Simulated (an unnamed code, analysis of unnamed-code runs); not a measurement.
# V_As (site 1) in monolayer As2S3: energy, spin and levels, part 3 of 3

Question: what does V_As (site 1) cost in monolayer As2S3, which spin state does it take, and where do its states lie against the vacuum level? Model: a cell of 30 host atoms with 1 As taken out, with vacuum above and below.

unnamed code; plane-wave PAW DFT, PBE and LDA; supercells relaxed in a periodic cell with vacuum, the primitive cell and the final single points with the Coulomb interaction cut along the normal.

So far. Step 4 (Band edges against the vacuum level): The band edges were searched for over the zone, on the density of this mesh. The valence top lies 6.00 eV and the conduction bottom 3.71 eV below the vacuum level: a gap of 2.30 eV. Step 5 (Relaxing the neutral defect): With the common shift of the atoms taken out, the largest displacement is 1.11 Å, and the sheet with its defect is 0.31 Å thicker than the perfect one.

### Step 6. Energies and states on the vacuum scale

Level of this step: plane-wave PAW DFT, PBE, Coulomb cut-off along the normal; single point of a defect in a monolayer on the structure relaxed with PBE (unnamed code).

Single points with the cut-off give energies without the images along the normal, and levels against the vacuum; the images in the plane remain.

The cell differs from the one that the last finished run ended in (c 17.000 → 32.000 Å).

The input, q0_M1.point.pbe/input.yaml:

```yaml
crystal:
  lattice:
    - [13.84472205, 0.08499345, 0.0]
    - [-0.07128855, 11.34476243, 0.0]
    - [0.0, 0.0, 32.0]
  atoms:
    - { symbol: As, position: [0.00321357, -0.01122238, 0.48134864] }
    - { symbol: As, position: [0.17024366, 0.48447214, 0.52755597] }
[... 3 atom lines left out ...]
    - { symbol: S, position: [0.28281215, 0.34524481, 0.54346263] }
[... 5 atom lines left out ...]
    - { symbol: As, position: [0.52537445, 0.7723277, 0.5150759] }
    - { symbol: As, position: [0.34294197, 0.28234923, 0.48080032] }
[... 1 atom line left out ...]
    - { symbol: S, position: [0.57723908, 0.37903008, 0.51151475] }
[... 1 atom line left out ...]
    - { symbol: S, position: [0.46806566, 0.41879585, 0.47068789] }
[... 1 atom line left out ...]
    - { symbol: S, position: [0.63779616, 0.6763109, 0.47993125] }
[... 9 atom lines left out ...]
    - { symbol: S, position: [0.92112421, 0.64070426, 0.49630327] }
  periodic: [true, true, false]
basis:
  ecutwfc: 420
  xc_grid: 2
hamiltonian:
  xc: pbe
kpoints:
  mp_grid: { grid: [1, 1, 1] }
magnetization:
  spin_polarized: true
  initial_magnetization: 1
  spin_locking: { lock_magnetization: hard }
scf:
  occupations: { method: fixed }
  max_iter: 80
output:
  forces: true
  eigenvalues: true
  eigenstates: { localisation: true }
  populations: true
  band_densities: [{ bands: [v1, v1] }, { bands: [c1, c1] }]
  write_density: true
  write_potential: true
  volumetric_format: npy
checkpoint:
  write: "../q0_M1.point.pbe.run"
  compress: false
  write_wavefunctions: false
  write_every: 100000
```

Command:

```sh
$ dft run input.yaml --threads 4 --pin off --max-ram 9420MiB --backend cpu --events-out ev --progress --plain --runs-dir out
```

Numbers of over 12 decimals in the logs are rounded to 6 here.

Log:

```text
[...]
Crystal: 29 atoms, lattice volume = 5026.277 Å³
Basis set: ecut = 420 eV, 98141 PW (Γ), exchange–correlation on 192×160×432 points (8 copies of the dense FFT grid, shifted against one another)
Bands: 166, of which v1, the nominal top of the filled ones, is band 137 counted from 1 (136 counted from 0)
Symmetry: 1 space group operations
[...]
k-points: 1
[...]
Starting moments: Σ|m| = 1 μB on 29 of 29 sites
[...]
SCF iter   1: F=—  HF=-69660.864754 eV  |F-HF|=—  |Δ(HF+E_count)|=         —  Δρ=7.66e-3 (↑7.66e-3 ↓7.51e-3)  dr2=1.59e1  dr2_m=1.13e-1  M=1.000 μB ∫|m|=1.041 μB  β_m=0.30  ethr=3.10e-3  ⟨swp⟩=6.0  Hψ=1226  notcnv=0  defer=48
[...]
SCF iter  16: F=-69657.105124 eV  HF=-69657.105124 eV  |F-HF|=5.68e-10  |Δ(HF+E_count)|=  1.31e-10  Δρ=1.09e-7 (↑8.68e-8 ↓1.09e-7)  dr2=1.54e-9  dr2_m=2.97e-10  M=1.000 μB ∫|m|=1.135 μB  ethr=2.25e-12  ⟨swp⟩=8.0  Hψ=1696  notcnv=0
SCF 1 converged in 16 iterations: F = -69657.105124 eV  dr2 = 1.54e-9
[...]
SCF converged after 16 iterations
[...]
Magnetization: 1.0000 μB (137.0000 up, 136.0000 down)
Absolute magnetization: 1.1341 μB (∫|ρ↑−ρ↓|, with the PAW one-centre terms)
[...]
Per-site moments (μB) at R_I (Å): [(0.0024456, 0.941096), (-3.741666358429705e-5, 0.939167), (7.82059318620458e-5, 0.943265), [... 26 left out ...]
Free energy (F): -69657.105124 eV
[...]
Internal energy: -69657.105124 eV  (E = F + TS)
E sigma→0 (E₀):  -69657.105124 eV
Fermi energy:    -5.627335 (↑ -5.627335, ↓ -5.986006) eV
[...]
--- Forces (eV/Å), atoms counted from 1 ---
  atom   1  As    -0.01226206     0.00454130    -0.00534120
  atom   2  As     0.00825135    -0.00348790    -0.01482671
  [... 3 atoms left out ...]
  atom   6  S      0.00549462    -0.00458931     0.00642888
  [... 3 atoms left out ...]
  atom  10  S     -0.00965330    -0.00102054     0.00492990
  [... 1 atom left out ...]
  atom  12  As    -0.00850329     0.01371216     0.01303913
  atom  13  As    -0.00233831     0.00898332    -0.00016549
  [... 1 atom left out ...]
  atom  15  S      0.00318863    -0.00291677    -0.00316963
  [... 1 atom left out ...]
  atom  17  S     -0.01084868    -0.01239862    -0.00298483
  atom  18  S     -0.00307792    -0.00268884    -0.00251163
  atom  19  S      0.00935251    -0.00453640    -0.00184035
  [... 1 atom left out ...]
  atom  21  As     0.00096173    -0.00495574     0.00099719
  [... 1 atom left out ...]
  atom  23  As     0.00517987    -0.00194790     0.00571751
  [... 6 atoms left out ...]
  max |Σ_I F_I| component: 1.61e-5 eV/Å
--- Band table (eV) ---
[...]
° read free of the cell's end (the report's vacuum.weakly_bound_levels)
--- Löwdin populations: 29 sites ---
  site symbol       q [e]    m [muB]
     0     As     14.5568     0.0031
     1     As     14.5454    -0.0001
  [... 3 atoms left out ...]
     5      S      6.1939     0.0003
  [... 3 atoms left out ...]
     9      S      6.1974     0.0011
  [... 1 atom left out ...]
    11     As     14.5232     0.0077
    12     As     14.5708    -0.0023
  [... 1 atom left out ...]
    14      S      6.0158     0.0274
  [... 1 atom left out ...]
    16      S      6.0490     0.0005
    17      S      6.1792     0.0014
    18      S      6.2259     0.5652
  [... 1 atom left out ...]
    20     As     14.5505    -0.0012
  [... 1 atom left out ...]
    22     As     14.5677    -0.0005
  [... 6 atoms left out ...]
  spilling = 0.006674 (of n_electrons = 273.000000)
--- Band densities, each state counted as filled ---
  window                                       electrons  max residual (eV)  cut levels
  bands: [v1, v1]                    1.000000 + 1.000000             4.9e-4           0
  bands: [c1, c1]                    1.000000 + 1.000000             9.5e-5           0
```

Elapsed: 82 s, on 4 threads of Arm Neoverse V2, shared host; peak memory 5.2 GiB; 5.4 min of CPU time.

With the cut-off the largest force on the relaxed structure is 0.021 eV/Å, so the structure stays at rest.

From eigenstates.tsv, first k-point; energies on the run's zero. The participation number counts the atoms that a state is spread over, of 29; bands count from 0.

```csv
spin,band,energy (eV),occupation,participation,largest share on,share
down,130,-6.266,1.00,15.5,S14,0.11
down,131,-6.210,1.00,15.8,S17,0.13
down,132,-6.151,1.00,11.1,S14,0.18
down,133,-6.062,1.00,13.2,S17,0.15
down,134,-6.016,1.00,9.6,S15,0.24
down,135,-5.986,1.00,11.9,S19,0.23
down,136,-4.962,0.00,3.6,S19,0.46
down,137,-3.633,0.00,21.1,As22,0.09
down,138,-3.356,0.00,16.4,As23,0.12
down,139,-3.333,0.00,21.6,As3,0.08
down,140,-3.291,0.00,16.3,As1,0.12
up,131,-6.234,1.00,13.0,S19,0.16
up,132,-6.198,1.00,19.6,S9,0.09
up,133,-6.073,1.00,17.3,S8,0.11
up,134,-6.052,1.00,13.6,S17,0.16
up,135,-6.031,1.00,12.9,S6,0.14
up,136,-5.627,1.00,4.5,S19,0.38
up,137,-3.648,0.00,20.5,As22,0.10
up,138,-3.380,0.00,14.8,As23,0.12
up,139,-3.341,0.00,21.4,As3,0.08
up,140,-3.298,0.00,16.1,As1,0.12
up,141,-3.250,0.00,18.8,As11,0.10
```

Under PBE at the zone centre alone, the highest filled state is spin up, spread over 4 of 29 atoms, and the lowest empty one, 0.67 eV above it, is spin down, spread over 4 of 29 atoms.

Valence electrons by atom (Löwdin), nearest atoms first, with the excess over far atoms of the same element, which can also hold differences between inequivalent host sites (the log counts sites from 0):

```csv
atom,distance from the centre (Å),electrons,excess
S15,1.70,6.016,-0.173
S17,1.92,6.049,-0.140
S19,3.09,6.226,0.037
As12,3.18,14.523,-0.020
As13,3.53,14.571,0.027
S6,3.56,6.194,0.005
S10,3.74,6.197,0.008
As23,3.85,14.568,0.024
```

The largest moments in the atoms' spheres: S19 0.32, S24 0.18, S16 0.03, S28 0.02, S15 0.02, S14 0.01 μB.

Spin density in the ca plane at fractional y = 0.494, through the centre, with atoms of As within 0.45 Å of it.

Values in units of 1e-3 e/Å³, 13 rows by 16 columns, each cell a mean:
```
 0.0  0.0  0.0  0.0  0.0  0.0  0.0  0.0  0.0  0.0  0.0  0.0  0.0  0.0  0.0  0.0
 0.0  0.0  0.0  0.0  0.1  0.5  0.3 -0.1 -0.1  0.0  0.0  0.0  0.0  0.0  0.0  0.0
 0.0  0.0  0.0  0.0  0.2  2.3  1.1  0.0  0.0  0.0  0.0  0.0  0.0  0.0  0.0  0.0
 0.0  0.0  0.0  0.0  0.0  0.1  0.0  0.0 -0.1  0.0  0.0  0.0  0.0  0.0  0.0  0.0
 0.0  0.0  0.0  0.0  0.0  0.1  0.6  0.0 -0.2  0.0  0.0  0.0  0.0  0.0  0.0  0.0
 0.0  0.0  0.0  0.0  0.0  0.1  0.4 -0.4  0.0  0.0  0.0  0.0  0.0  0.0  0.0  0.0
 0.0  0.0  0.0  0.0  0.0  0.1  0.3 -0.1  0.0  0.0  0.0  0.0  0.0  0.0  0.0  0.0
 0.0  0.0  0.0  0.0  0.0  0.0  0.0  0.0  0.0  0.0  0.0  0.0  0.0  0.0  0.0  0.0
 0.0  0.0  0.0  0.0  0.0  0.0  0.0  0.0  0.0  0.0  0.0  0.0  0.0  0.0  0.0  0.0
 0.0  0.0  0.0  0.0  0.0  0.0  0.0  0.0  0.0  0.0  0.0  0.0  0.0  0.0  0.0  0.0
 0.0  0.0  0.0  0.0  0.0  0.0  0.0  0.0  0.0  0.0  0.0  0.0  0.0  0.0  0.0  0.0
 0.0  0.0  0.0  0.0  0.0  0.0 -0.1  0.0  0.0  0.0  0.0  0.0  0.0  0.0  0.0  0.0
 0.0  0.0  0.0  0.0  0.0  0.0  0.0  0.0  0.0  0.0  0.0  0.0  0.0  0.0  0.0  0.0
```
Columns run along c (16.0 Å, from fractional 0.27 to 0.77 of the cell), rows up along a (13.8 Å). Atoms in or near the plane, at fractional coordinates: As at (0.53, 0.17), As at (0.52, 0.83).

Electrostatic potential energy in the ca plane at fractional y = 0.494, through the centre, with atoms of As within 0.45 Å of it. With pseudopotentials it is smooth inside the atoms' cores, unlike the true potential.

Ten even steps from '0' (-13 eV) to '9' (0 eV), each cell a mean:
```
99999999999999999999899999999999999999999999
99999999999999999988766778999999999999999999
99999999999999998875200136899999999999999999
99999999999999754551057204789999999999999999
99999999999998510031067304799999999999999999
99999999999998621255200147899999999999999999
99999999999999987888777789999999999999999999
99999999999999999999999999999999999999999999
99999999999999999999999999999999999999999999
99999999999999999999888999999999999999999999
99999999999999999888888899999999999999999999
99999999999999986446788999999999999999999999
99999999999999973003799999999999999999999999
99999999999999985336899999999999999999999999
99999999999999998889999999999999999999999999
99999999999999999999999999999999999999999999
99999999999999999998888999999999999999999999
99999999999999999988765567899999999999999999
99999999999999999886300003689999999999999999
99999999999999987664008910589999999999999999
99999999999999861013104401689999999999999999
99999999999999861014531246899999999999999999
99999999999999987678888889999999999999999999
99999999999999999999999999999999999999999999
```
Columns run along c (16.0 Å, from fractional 0.27 to 0.77 of the cell; values clipped at the 3rd and 97th percentile), rows up along a (13.8 Å). Atoms in or near the plane, at fractional coordinates: As at (0.53, 0.17), As at (0.52, 0.83).

Valence density in the ca plane at fractional y = 0.494, through the centre, with atoms of As within 0.45 Å of it. It is the smooth field of the valence electrons, not physical close to the nuclei.

Ten steps, logarithmic in the rise over the least value, from '0' (0 e/Å³) to '9' (17 e/Å³), each cell a mean:
```
00000000000000000000000000000000000000000000
00000000000000000000111110000000000000000000
00000000000000000011233311000000000000000000
00000000000000112222589731000000000000000000
00000000000001233323589741000000000000000000
00000000000001233322234321000000000000000000
00000000000000111110011100000000000000000000
00000000000000000000000000000000000000000000
00000000000000000000000000000000000000000000
00000000000000000000111000000000000000000000
00000000000000000011111000000000000000000000
00000000000000011221100000000000000000000000
00000000000000012332100000000000000000000000
00000000000000012222100000000000000000000000
00000000000000000111000000000000000000000000
00000000000000000000000000000000000000000000
00000000000000000000000000000000000000000000
00000000000000000000111110000000000000000000
00000000000000000001235532000000000000000000
00000000000000011112369973100000000000000000
00000000000000122332358853100000000000000000
00000000000000123332222221000000000000000000
00000000000000012221000000000000000000000000
00000000000000000000000000000000000000000000
```
Columns run along c (16.0 Å, from fractional 0.27 to 0.77 of the cell), rows up along a (13.8 Å). Atoms in or near the plane, at fractional coordinates: As at (0.53, 0.17), As at (0.52, 0.83).

Formation energy from total energies, with As (grey arsenic (A7)) as references:

```csv
total moment (μB),formation energy (eV)
1,1.54
3,3.41
```

At the limits that the elements set: 1.54 eV (As-rich) and 1.19 eV (S-rich); other compounds of these elements are not counted.

Levels in the gap that spread over about a quarter of the atoms at most (wider ones, and those within about 0.1 eV of an edge, are left out):

```csv
spin,occupation,above the perfect sheet's valence top (eV),atoms it spreads over
down,0.00,1.04,3.6
up,1.00,0.38,4.5
```

### Step 7. The same structures under LDA

LDA on the structures relaxed with PBE shows how much of the energy belongs to the functional at a fixed structure; lattice and atoms are not at rest under it.

q0_M1.point.lda/input.yaml, as its differences from q0_M1.point.pbe/input.yaml of step 6:

```diff
@@ -26,3 +26,3 @@
 hamiltonian:
-  xc: pbe
+  xc: lda
 kpoints:
@@ -39,10 +39,4 @@
   eigenvalues: true
-  eigenstates: { localisation: true }
-  populations: true
-  band_densities: [{ bands: [v1, v1] }, { bands: [c1, c1] }]
-  write_density: true
-  write_potential: true
-  volumetric_format: npy
 checkpoint:
-  write: "../q0_M1.point.pbe.run"
+  write: "../q0_M1.point.lda.run"
   compress: false
```

Log:

```text
[...]
Crystal: 29 atoms, lattice volume = 5026.277 Å³
Basis set: ecut = 420 eV, 98141 PW (Γ), exchange–correlation on 192×160×432 points (8 copies of the dense FFT grid, shifted against one another)
Bands: 166, of which v1, the nominal top of the filled ones, is band 137 counted from 1 (136 counted from 0)
Symmetry: 1 space group operations
[...]
k-points: 1
[...]
Starting moments: Σ|m| = 1 μB on 29 of 29 sites
[...]
SCF iter   1: F=—  HF=-68164.172878 eV  |F-HF|=—  |Δ(HF+E_count)|=         —  Δρ=7.18e-3 (↑7.18e-3 ↓7.05e-3)  dr2=1.32e1  dr2_m=1.12e-1  M=1.000 μB ∫|m|=1.036 μB  β_m=0.30  ethr=3.10e-3  ⟨swp⟩=6.0  Hψ=1224  notcnv=0  defer=48
[...]
--- Forces (eV/Å), atoms counted from 1 ---
  atom   1  As     0.14174573    -0.08152970     0.32294500
  atom   2  As     0.18920440    -0.10422734    -0.35158903
  [... 3 atoms left out ...]
  atom   6  S     -0.09591496     0.06682000    -0.43697432
  [... 3 atoms left out ...]
  atom  10  S     -0.28985134     0.01911184     0.18622721
  [... 1 atom left out ...]
  atom  12  As     0.21535114     0.20030650    -0.33064534
  atom  13  As     0.14928319     0.03526459     0.35649639
  [... 1 atom left out ...]
  atom  15  S     -0.05654943    -0.05468027    -0.43778147
  [... 1 atom left out ...]
  atom  17  S      0.08040517    -0.24841489     0.30872892
  atom  18  S     -0.20031997     0.02749291    -0.19279821
  atom  19  S     -0.07850396     0.20120709     0.21986914
  [... 1 atom left out ...]
  atom  21  As     0.21341171    -0.06403956    -0.32155104
  [... 1 atom left out ...]
  atom  23  As     0.14224228     0.11986395     0.36827694
  [... 6 atoms left out ...]
  max |Σ_I F_I| component: 1.49e-5 eV/Å
--- Band table (eV) ---
[...]
° read free of the cell's end (the report's vacuum.weakly_bound_levels)
[key lines of the parts left out:]
SCF converged after 16 iterations
Magnetization: 1.0000 μB (137.0000 up, 136.0000 down)
Free energy (F): -68160.578109 eV
Fermi energy:    -5.755180 (↑ -5.755180, ↓ -6.174713) eV
```

The job ended after 54 s (4 threads; peak memory 4.7 GiB; 3.5 min of CPU time).

Formation energy from total energies, with As (grey arsenic (A7)) as references:

```csv
total moment (μB),formation energy (eV)
1,1.57
3,3.58
```

At the limits that the elements set: 1.57 eV (As-rich) and 1.47 eV (S-rich); other compounds of these elements are not counted.

Against PBE the formation energy goes from 1.54 to 1.57 eV.

### Step 8. Results

| Item | Value |
| --- | --- |
| valence top of the perfect sheet below vacuum | 6.00 eV |
| gap of the perfect sheet (PBE) | 2.30 eV |
| largest displacement, common shift taken out | 1.11 Å |
| atoms nearest to the centre | S 1.70, S 1.92, S 3.09, As 3.18, As 3.53, S 3.56 Å |
| formation energy, elements as references (PBE) | 1.54 eV |
| formation energy, elements as references (LDA) | 1.57 eV |
| moment of the lowest state among those obtained | 1 μB |
| levels over 0.1 eV inside the gap, on about a quarter of the atoms or fewer | 2 |

Under PBE the neutral defect costs 1.54 eV against the perfect sheet and the elements' reference phases, lowest with the moment held at 1 μB; the state with 3 μB lies 1.87 eV higher. The two ended in unlike structures (atoms up to 1.2 Å apart), and neither moment was tried on the other's structure, so this difference is not that of the spin alone. 2 localised Kohn–Sham levels lie inside the gap, counting those on about a quarter of the atoms or fewer and clear of the band edges; the highest filled one is 0.38 eV above the valence top; the lowest empty one is 1.26 eV below the conduction bottom. Across PBE and LDA the formation energy spans 0.02 eV on one structure. Limits: the images lie 11.3 Å apart in the plane; semilocal functionals make the gap too small and spread bound carriers; Kohn–Sham levels are not transition levels, and excitons, strong in sheets, are left out; a free-standing sheet, no substrate.

[Logs are printed without paths, hosts, clocks, repeated set-up lines and the standing remarks that a program may print on its own settings, such as how far it seeks lower states.]

[Hosts, paths, dates, database ids (printed as entryN), source tags and the programs' standing remarks are cut or masked in the printed files.]

[Maps of the electrostatic potential energy from the unnamed code leave out the sawtooth potential of an applied field or a dipole correction, so their vacuum need not be flat.]
